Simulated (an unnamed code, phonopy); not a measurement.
Entries from a set of simulations; values are calculated unless marked as measured.

```xyz
2
Lattice="0.000 3.334 3.334 3.334 0.000 3.334 3.334 3.334 0.000" Properties=species:S:1:pos:R:3 pbc="T T T" subject="RbBr (Fm-3m): phonons against volume" method="DFT LDA, scalar-relativistic, plane waves, PAW" program="unnamed code and phonopy 4.10.0" settings_of_one_run="cutoff 420 eV, 8×8×8 k-mesh, fixed occupations, 4×4×4 q-mesh" cost="14 runs, 5.8 min in all on 4 threads of AMD EPYC 9R14 (Zen 4), shared host (the runs of this entry)" notes="The database entry behind the starting cell differs from later determinations by our own check (about 0.5 % short)." volume_expansion_coefficient_at_300_k="111.0 1e-6/K" isothermal_bulk_modulus_at_300_k="15.13 GPa" c_p_at_300_k="25.98 J/mol-atom/K" grueneisen_parameter_at_300_k="1.567" mean_mode_grueneisen_parameter_at_300_k="1.46"
Rb    0.000    0.000    0.000
Br    3.334    3.334    3.334
```

[Logs are printed without paths, hosts, clocks, repeated set-up lines and the standing remarks that a program may print on its own settings, such as how far it seeks lower states.]

[Hosts, paths, dates, database ids (printed as entryN), source tags and the programs' standing remarks are cut or masked in the printed files.]

[A step with changed settings may run another functional than the one named; its input shows which.]
